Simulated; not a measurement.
# Bands by layer and vacuum level of bilayer T-YbI2, part 2 of 3

Aim: the bands that angle-resolved photoemission would see on bilayer T-YbI2, and the vacuum level.

DFT, PBEsol+U, plane-wave PAW, default files, scalar-relativistic (the session's first sound run).

So far: Set-up; Bands by layer.

## 2. Bands by layer (continued)

The DOS has structure finer than the step of the table below, so its rows give means over 1 eV, whole bins alone (the curve runs from -23.7 to 5.41 eV). Peaks (eV: height): total -21.8: 50.6, -11.8: 23.4, -1.8: 20.3, -0.4: 98.2; Yb 4f -0.4: 96.1; I 5p -2.9: 7.98, -1.8: 17.1, -0.2: 3.15; I 5s -11.8: 21.2; Yb 5d -1.8: 1.99, 3.1: 1.85, 3.7: 4.57, 4.6: 6.66.

* holds the states left over by the projection beside any projected weight of its own. The DOS by E, zero at the valence-band maximum; means over each step; 7 of 8 lines; values in states/eV/cell:

```csv
E (eV),total,Yb 4f,I 5p,I 5s,Yb 5d,Yb 6s,Yb 6p*
-23,0,0,0,0,0,0,0
-22,11.9,0,0.0823,0.0263,0.0186,0.00502,0
-21,0.0892,0,5.8e-4,1.2e-4,1.2e-4,3.1e-5,0
-20,0,0,0,0,0,0,0
-19,0,0,0,0,0,0,0
-18,0,0,0,0,0,0,0
-17,0,0,0,0,0,0,0
-16,0,0,0,0,0,0,0
-15,0,0,0,0,0,0,0
-14,0,0,0,0,0,0,0
-13,0.00258,0,0,0.00213,0,4.3e-4,0
-12,7.93,0.00676,0.0208,7.13,0.480,0.257,0.0405
-11,0.0653,0,1.2e-4,0.0602,0.00437,2.3e-4,3.9e-4
-10,0,0,0,0,0,0,0
-9,0,0,0,0,0,0,0
-8,0,0,0,0,0,0,0
-7,0,0,0,0,0,0,0
-6,0,0,0,0,0,0,0
-5,0,0,0,0,0,0,0
-4,0.213,2.1e-4,0.151,0.00122,0.0301,0.0302,8.6e-4
-3,6.34,0.0345,5.00,0.0771,0.593,0.579,0.0540
-2,13.0,0.511,11.0,0.0389,1.22,0.0720,0.130
-1,7.77,3.95,3.54,0.0228,0.211,0.00484,0.0379
0,24.7,23.4,1.12,0.00833,0.0862,0.00913,0.0542
1,0,0,0,0,0,0,0
2,0,0,0,0,0,0,0
3,1.26,0.00128,0.0669,0.0180,0.925,0.144,0.101
4,4.44,0.00924,0.367,0.0529,3.04,0.455,0.521
```

Sums over each group's atoms; a table of it gives point samples, which can step over narrow peaks. DOS of the group against E, zero at the valence-band maximum; 7 of 14 lines; values in states/eV:

```csv
E (eV),layer 2: Yb 4f,other layers: Yb 4f,other layers: I 5p,layer 1: I 5p,layer 3: I 5p,other layers: I 5s,layer 3: I 5s
-23,0,0,0,0,0,0,0
-22,0,0,0.0265,0.0131,0.0134,0.00950,0.00483
-21,0,0,0,0,0,0,0
-20,0,0,0,0,0,0,0
-19,0,0,0,0,0,0,0
-18,0,0,0,0,0,0,0
-17,0,0,0,0,0,0,0
-16,0,0,0,0,0,0,0
-15,0,0,0,0,0,0,0
-14,0,0,0,0,0,0,0
-13,0,0,0,0,0,0,0
-12,0.00323,0.00323,0.0150,0.00499,0.0100,3.94,2.28
-11,0,0,0,0,0,0,0
-10,0,0,0,0,0,0,0
-9,0,0,0,0,0,0,0
-8,0,0,0,0,0,0,0
-7,0,0,0,0,0,0,0
-6,0,0,0,0,0,0,0
-5,0,0,0,0,0,0,0
-4,0,0,3.6e-4,1.4e-4,2.2e-4,0,0
-3,0.0221,0.0221,2.93,1.15,1.79,0.0611,0.0318
-2,0.194,0.194,5.57,3.07,2.51,0.0157,0.00683
-1,0.216,0.216,0.529,0.198,0.332,0.00433,0.00405
0,2.44,2.44,0.626,0.302,0.324,0.00158,7.0e-4
1,0,0,0,0,0,0,0
2,0,0,0,0,0,0,0
3,4.7e-4,4.7e-4,0.0348,0.0192,0.0156,0.00684,0.00352
4,0.00509,0.00509,0.173,0.0877,0.0848,0.00551,0.00350
5,0.00698,0.00698,0.381,0.203,0.178,0.0989,0.0485
```

This run's widths, added to any smearing of the DOS itself: Gaussian 0.15 eV, Lorentzian 0.2 eV plus 0.03 an eV of depth. Intensity against binding energy, zero at the valence-band maximum; values in % of the maximum within 13 eV:

```csv
binding energy (eV),21.2 eV,40.8 eV,1486.7 eV,5950 eV
-1,1.17,1.31,1.11,1.39
0,14.7,24.5,23.2,25.4
1,20.4,10.4,6.87,12.6
2,83.2,22.1,4.81,29.3
3,42.1,10.4,2.09,15.5
4,3.73,1.13,0.317,1.55
5,1.03,0.427,0.146,0.564
6,0.515,0.288,0.0962,0.390
7,0.314,0.241,0.0742,0.355
8,0.213,0.232,0.0660,0.400
9,0.154,0.254,0.0711,0.563
10,0.117,0.338,0.109,1.11
11,-,0.842,0.387,4.68
12,-,3.68,2.12,26.7
13,-,0.617,0.215,2.58
14,-,0.487,0.0858,0.957
15,-,0.559,0.0625,0.679
16,-,0.727,0.0609,0.674
17,-,1.03,0.0719,0.827
18,-,1.63,0.101,1.20
19,-,2.97,0.171,2.11
20,-,7.07,0.391,4.92
21,-,31.2,1.70,21.6
22,-,95.2,5.15,65.6
23,-,13.7,0.745,9.45
```

Maxima picked by a test of local sharpness, so broad peaks and shoulders can be missing; peaks within 0.45 eV of a curve's cut are left out. Valence peaks, by row:

```csv
photon energy (eV),binding energy (eV),height (% of the maximum within 13 eV),main shell,its share (%)
21.2,2.911,43.29,I 5p,90.05
21.2,1.761,100,I 5p,89.83
21.2,0.3109,35.01,Yb 4f,53.66
40.8,21.76,119,Yb 5p,99.87
40.8,11.81,4.629,I 5s,59.13
40.8,2.911,10.75,I 5p,76.86
40.8,1.761,27.18,I 5p,74.26
40.8,0.3609,100,Yb 4f,96.43
1487,21.76,6.442,Yb 5p,99.47
1487,1.411,7.253,Yb 4f,59.4
1487,0.3609,100,Yb 4f,99.42
5950,21.76,82.05,Yb 5p,99.64
5950,11.81,32.75,I 5s,97.43
5950,2.911,15.84,I 5p,88.45
5950,1.761,35.74,I 5p,88.9
5950,0.3609,100,Yb 4f,94.92
```

From the valence-band maximum. The planar mean, electrostatic potential by z:

```csv
z (Å),"planar mean, electrostatic potential (eV)"
0,5.80
1,5.80
2,5.80
3,5.80
4,5.80
5,5.80
6,5.73
7,4.29
8,0.109
9,-2.09
10,-5.77
11,-1.81
12,0.0561
13,4.79
14,0.808
15,-1.12
16,-4.52
17,-2.93
18,-0.219
19,2.59
20,5.64
21,5.79
22,5.80
23,5.80
24,5.80
25,5.80
26,5.80
```

Sums over each group's atoms; left-over states aren't shared out by site. Site centres, by row:

```csv
group,element,shell,occupied states,centre of occupied part (eV),centre up to the window's top (eV)
layer 1,I,5s,1.841,-11.66,-11.19
layer 1,I,5p,5.231,-2.045,-1.707
layer 2,Yb,6s,0.4789,-5.517,1.058
layer 2,Yb,5p,5.93,-21.76,-21.76
layer 2,Yb,5d,1.323,-4.042,2.262
layer 2,Yb,4f,13.97,-0.4085,-0.4045
layer 3,I,5s,1.841,-11.69,-11.24
layer 3,I,5p,5.227,-2.124,-1.808
other layers,I,5s,3.682,-11.68,-11.22
other layers,I,5p,10.46,-2.085,-1.757
other layers,Yb,6s,0.4789,-5.517,1.058
other layers,Yb,5p,5.93,-21.76,-21.76
other layers,Yb,5d,1.323,-4.042,2.262
other layers,Yb,4f,13.97,-0.4085,-0.4045
```

The spectra weight each projected shell by its atomic cross section (Dirac–Hartree–Slater) and angular factor, for unpolarised light with the analyser at 54.7° from the beam. Broadening, on top of any smearing of the DOS itself: a Gaussian of 0.15 eV and a Lorentzian of 0.2 eV plus 0.03 times the binding energy (full widths), Fermi edge at 300 K. Each atom is damped by exp[−depth/(λ cos θ)], θ = 0° from the normal, λ from the universal curve. Curves are cut 10 eV under the photon energy, above any shell that the free atom's threshold puts out of reach, or at the lower edge of the window: 10.7 eV at 21.2 eV, 23.7 eV at 40.8 eV, 23.7 eV at 1486.7 eV and 23.7 eV at 5950 eV. A star in tables and legends marks shells that hold the states left over by the projection (0.3 % of the filled ones), a stand-in for orbitals that the files don't project on. Dipole terms alone, which is rough above 3 keV; no background, satellites or final-state effects.

How the area divides among the shells (%):

```csv
shell,21.2 eV,40.8 eV,1486.7 eV,5950 eV
I 5s,0.0,1.1,3.5,13.5
I 5p,84.8,12.4,8.0,20.7
Yb 5p,0.0,61.9,11.6,43.4
Yb 5d,8.6,3.3,0.6,0.9
Yb 4f,6.5,21.2,76.2,21.3
```

Cross sections used, in Mb an electron:

```csv
shell,21.2 eV,40.8 eV,1486.7 eV,5950 eV
I 5s,-,0.050,9.6e-4,7.1e-5
I 5p,1.9,0.19,7.5e-4,3.8e-5
Yb 5p,-,1.9,0.0020,1.4e-4
Yb 5d,1.9,0.44,4.3e-4,1.3e-5
Yb 4f,0.11,0.27,0.0054,2.9e-5
```

Regions along c: top from 15.5 to 22.1 Å, middle from 10.7 to 15.5 Å.

The largest force component on a free atom is 0.070 eV/Å, so the geometry isn't quite at rest for these settings. The starting moments died away, so the state found is non-magnetic.

## 3. With spin–orbit coupling

This step: DFT, PBEsol+U, plane-wave PAW, default files, with spin-orbit coupling.

Spin–orbit coupling splits and shifts levels of heavy atoms, so the bands are solved again with spinors.

The input, input.yaml:

```yaml
crystal:
  lattice:
    - [4.49569814, 0.0, 0.0]
    - [-2.24784907, 3.893388797, 0.0]
    - [0.0, 0.0, 26.2512288904]
  atoms:
    - { symbol: I, position: [0.6666666667, 0.3333333333, 0.6893720148] }
    - { symbol: Yb, position: [0.0, 0.0, 0.6238458727], spin: 1.0, spin_axis: [0, 0, 1] }
    - { symbol: I, position: [0.3333333333, 0.6666666667, 0.5586911627] }
    - { symbol: I, position: [0.6666666667, 0.3333333333, 0.4413088373] }
    - { symbol: Yb, position: [0.0, 0.0, 0.3761541273], spin: 1.0, spin_axis: [0, 0, 1] }
    - { symbol: I, position: [0.3333333333, 0.6666666667, 0.3106279852] }
magnetization:
  noncollinear: true
  spin_orbit: true
kpoints:
  mp_grid: { grid: [6, 6, 1] }
  band_path:
    path:
      - [0.3333333333333, 0.3333333333333, 0.0]
      - [0.0, 0.0, 0.0]
      - [0.5, 0.0, 0.0]
      - [0.3333333333333, 0.3333333333333, 0.0]
    npoints: 20
scf:
  occupations: { method: fermi_dirac, width: 0.02 }
  n_extra_bands: 26
hamiltonian:
  xc: pbesol
  pseudopotentials: { kind: paw_fr }
  hubbard:
    projectors: ortho-atomic
    sites: [{ species: Yb, l: f, u_eff: 6 }]
output:
  forces: true
  write_potential: true
  volumetric_format: []
  fatbands: true
```

On the command line:

```
$ dft run input.yaml --threads 8 --pin off --max-ram 20480MiB --backend cpu --events-out ev --progress --plain --runs-dir out
```

Numbers of over 12 decimals in the logs are rounded to 6 here.

Output:

```text
[...]
Crystal: 6 atoms, lattice volume = 459.488 Å³
Basis set: ecut = 420 eV, 9009 PW (Γ), exchange–correlation on 64×64×360 points (8 copies of the dense FFT grid, shifted against one another)
Bands: 142, of which v1, the nominal top of the filled ones, is band 116 counted from 1 (115 counted from 0)
Symmetry: 6 space group operations + 6 with time reversal
[...]
k-points: 7 of 36 (time reversal used)
Projection manifold: j_resolved (fully-relativistic pseudo-atomic orbitals)
[...]
Starting moments: Σ|m| = 2 μB on 2 of 6 sites
[...]
SCF iter   1: F=—  HF=-57133.716177 eV  |F-HF|=—  |Δ(HF+E_count)|=         —  Δρ=4.49e-2  dr2=2.86e0  dr2_m=2.13e0  ethr=2.44e-3  |M|=1.50e-3 ∫|m|=1.10e-1 μB  |m|>n=1.2e-1 m-floor=1.2e-1 τ_xc=1.2e-15 mc-row=1.2e-1  β_m=0.30  ⟨swp⟩=2.4  Hψ=6202  notcnv=0
[...]
spin=Noncollinear: Resta preconditioning applied to the charge; magnetization (m_x, m_y, m_z) channels mix plain (no charge-response kernel on spin).
SCF iter   2: F=—  HF=-57133.390673 eV  |F-HF|=—  |Δ(HF+E_count)|=   3.26e-1  Δρ=3.14e-2  dr2=5.58e-1  dr2_m=1.04e0  ethr=2.44e-3  |M|=1.18e-3 ∫|m|=9.22e-2 μB  |m|>n=1.5e-1 m-floor=1.5e-1 τ_xc=3.6e-6 mc-row=1.5e-1  β_m=0.30  ⟨swp⟩=6.1  Hψ=2503  notcnv=0  defer=7
[...]
SCF iter   7: F=—  HF=-57133.577783 eV  |F-HF|=—  |Δ(HF+E_count)|=   1.05e-2  Δρ=5.75e-3  dr2=4.84e-4  dr2_m=3.48e-2  ethr=1.90e-6  |M|=1.71e-4 ∫|m|=1.95e-2 μB  |m|>n=1.1e-1 m-floor=1.1e-1 τ_xc=1.1e-6 mc-row=1.1e-1 uncertified=14  β_m=0.30  ⟨swp⟩=2.0  Hψ=1692  notcnv=0  defer=146
[...]
spin-set hold released at iteration 7 (site moments contracting): the magnetisation degrees of freedom join the quasi-Newton model from the next iteration; the mixer history was flushed
SCF iter   8: F=—  HF=-57133.582458 eV  |F-HF|=—  |Δ(HF+E_count)|=   4.67e-3  Δρ=4.10e-3  dr2=4.23e-5  dr2_m=1.77e-2  ethr=4.17e-7  |M|=1.13e-4 ∫|m|=1.43e-2 μB  |m|>n=1.1e-1 m-floor=1.1e-1 τ_xc=7.7e-7 mc-row=1.1e-1 uncertified=10  β_m=0.65  ⟨swp⟩=3.0  Hψ=1871  notcnv=0  defer=146
[...]
SCF iter  13: F=-57133.587446 eV  HF=-57133.587446 eV  |F-HF|=1.00e-8  |Δ(HF+E_count)|=   2.22e-7  Δρ=2.09e-6  dr2=2.38e-8  dr2_m=1.70e-11  ethr=8.62e-11  |M|=2.15e-8 ∫|m|=7.18e-6 μB  |m|>n=0.0e0 m-floor=0.0e0 τ_xc=5.8e-12 mc-row=0.0e0  ⟨swp⟩=23.9  Hψ=10986  notcnv=0
WARN: the starting moments were not kept: the SCF closed with an absolute magnetisation of 7.1e-6 μB, where they sum to 2 μB in size (2 sites). That is at most 0.1 of that sum. Measured as dr2_m measures the in/out step, that magnetisation stands 9.2e-13 eV from none, at or under the dr2_threshold of 1.0e-7 eV: it is no larger than a step whose dr2_m would equal this threshold. The system may hold no moment; this SCF [...]
SCF 1 converged in 13 iterations: F = -57133.587446 eV  dr2 = 2.38e-8
[...]
NSCF: frozen V_eff on 61 k-points
[...]
SCF converged after 13 iterations
Magnetization: |M| = 0.0000 μB,  M = (+0.0000, +0.0000, +0.0000) μB
Absolute magnetization: 0.0000 μB (∫|m|, with the PAW one-centre terms)
  site 0: m = (+0.0000, -0.0000, -0.0000) μB, |m| = 0.0000 μB  (R = 1.28 Å)
  site 1: m = (+0.0000, +0.0000, +0.0000) μB, |m| = 0.0000 μB  (R = 1.28 Å)
  site 2: m = (-0.0000, -0.0000, -0.0000) μB, |m| = 0.0000 μB  (R = 1.28 Å)
  site 3: m = (+0.0000, +0.0000, -0.0000) μB, |m| = 0.0000 μB  (R = 1.28 Å)
  site 4: m = (-0.0000, -0.0000, +0.0000) μB, |m| = 0.0000 μB  (R = 1.28 Å)
  site 5: m = (-0.0000, +0.0000, -0.0000) μB, |m| = 0.0000 μB  (R = 1.28 Å)
Free energy (F): -57133.587446 eV
[...]
Internal energy: -57133.587446 eV  (E = F + TS)
E sigma→0 (E₀):  -57133.587446 eV
Fermi energy:    2.070949 eV
[...]
--- Hubbard shell moments (per corrected site; Tr N, ν in electrons; μ in μ_B) ---
  shell 0: Tr N=13.9633  μ_S=(-0.0000, +0.0000, -0.0000)  μ_L=(-0.0000, -0.0000, -0.0000)  μ=(-0.0000, -0.0000, -0.0000)  ν=0.0022 along (+0.000, +0.000, -1.000)
  shell 1: Tr N=13.9633  μ_S=(+0.0000, -0.0000, -0.0000)  μ_L=(+0.0000, -0.0000, -0.0000)  μ=(+0.0000, -0.0000, -0.0000)  ν=0.0022 along (+0.000, -0.000, -1.000)
--- Forces (eV/Å), atoms counted from 1 ---
  atom   1  I      0.00000000    -0.00000000     0.05890345
  atom   2  Yb    -0.00000000     0.00000000     0.04893674
  atom   3  I      0.00000000    -0.00000000     0.03913389
  atom   4  I     -0.00000000     0.00000000    -0.03913389
  atom   5  Yb     0.00000000    -0.00000000    -0.04893674
  atom   6  I     -0.00000000     0.00000000    -0.05890345
  max |Σ_I F_I| component: 1.39e-17 eV/Å
--- Band table (eV; the first three rows and the last of 7) ---
  k-point 0: bands = [... 112 lower, 0.8209, 0.8209, 0.8249, 0.8249, 3.7492, 3.7492, 4.0507, 4.0507, ... 22 higher]
  k-point 1: bands = [... 112 lower, 0.7665, 0.7665, 0.7910, 0.7910, 4.0041, 4.0041, 4.1709, 4.1709, ... 22 higher]
  k-point 2: bands = [... 112 lower, 0.7356, 0.7356, 0.7505, 0.7505, 3.5190, 3.5190, 3.7203, 3.7203, ... 22 higher]
  k-point 6: bands = [... 112 lower, 0.6562, 0.6562, 0.6572, 0.6572, 4.5891, 4.5891, 5.0382, 5.0382, ... 22 higher]
Occupation matrices written to <dir>
```

Run time: 4.2 min. Hardware: 8 threads of AMD EPYC 7B13 (Zen 3), shared host; peak memory 10 GiB; 33 min of CPU time.

Numbers from this step:

```
free energy                                                         : -57133.5874 eV
Fermi energy                                                        : 2.071 eV
symmetry operations                                                 : 6
gap on the k-mesh                                                   : 2.482 eV
gap on the path                                                     : 2.482 eV
least direct gap on the path                                        : 2.565 eV
valence top on path                                                 : 4.00e-4 eV
ionisation potential, upper face                                    : 5.396 eV
upper vacuum level less the lowest empty level (Kohn–Sham affinity) : 2.913 eV
ionisation potential, lower face                                    : 5.396 eV
```

Electronic bands along the path, in eV, zero at the valence-band maximum; v1 is the highest filled band, c1 the lowest empty one:

```csv
point,v4,v3,v2,v1,c1,c2,c3,c4
K,-0.17,-0.17,-0.17,-0.17,3.76,3.76,4.21,4.21
halfway,-0.10,-0.10,-0.10,-0.10,3.50,3.50,3.55,3.55
Γ,0.00,0.00,0.00,0.00,2.92,2.92,3.23,3.23
halfway,-0.08,-0.08,-0.06,-0.06,2.92,2.92,3.12,3.12
M,-0.10,-0.10,-0.08,-0.08,2.48,2.48,2.72,2.72
halfway,-0.13,-0.13,-0.13,-0.13,3.14,3.14,3.29,3.29
K,-0.17,-0.17,-0.17,-0.17,3.76,3.76,4.21,4.21
```

Of the projections kept (layer 1, layer 2, layer 3, remaining atoms, not projected), the largest for each band there; the rest of the weight can lie on other orbitals:

```csv
point,v4,v3,v2,v1,c1,c2,c3,c4
K,layer 2 0.87,remaining atoms 0.87,remaining atoms 0.86,layer 2 0.85,layer 2 0.42,layer 2 0.42,layer 2 0.44,layer 2 0.44
Γ,remaining atoms 0.50,remaining atoms 0.50,remaining atoms 0.50,remaining atoms 0.50,remaining atoms 0.48,remaining atoms 0.48,remaining atoms 0.47,remaining atoms 0.47
M,remaining atoms 0.50,remaining atoms 0.50,remaining atoms 0.50,remaining atoms 0.50,remaining atoms 0.46,remaining atoms 0.46,remaining atoms 0.47,remaining atoms 0.47
K,layer 2 0.87,remaining atoms 0.87,remaining atoms 0.86,layer 2 0.85,layer 2 0.42,layer 2 0.42,layer 2 0.44,layer 2 0.44
```

Side by side:

```csv
quantity,this run,base run,difference
"ionisation potential, upper face (eV)",5.3955,5.7999,-0.404
upper vacuum level less the lowest empty level (Kohn–Sham affinity) (eV),2.9134,2.917,-0.00360
gap on the k-mesh (eV),2.4820,2.8829,-0.401
```

The two runs differ clearly in the gap on the k-mesh: 2.48 eV against 2.88 eV.

No moment survives the cycle: this start ends non-magnetic.

(Part 2 of 3 ends here.)

[Logs are printed without paths, hosts, clocks, repeated set-up lines and the standing remarks that a program may print on its own settings, such as how far it seeks lower states.]

[Hosts, paths, dates, database ids (printed as entryN), source tags and the programs' standing remarks are cut or masked in the printed files.]

[Maps of the electrostatic potential energy from the program leave out the sawtooth potential of an applied field or a dipole correction, so their vacuum need not be flat; work functions include it.]
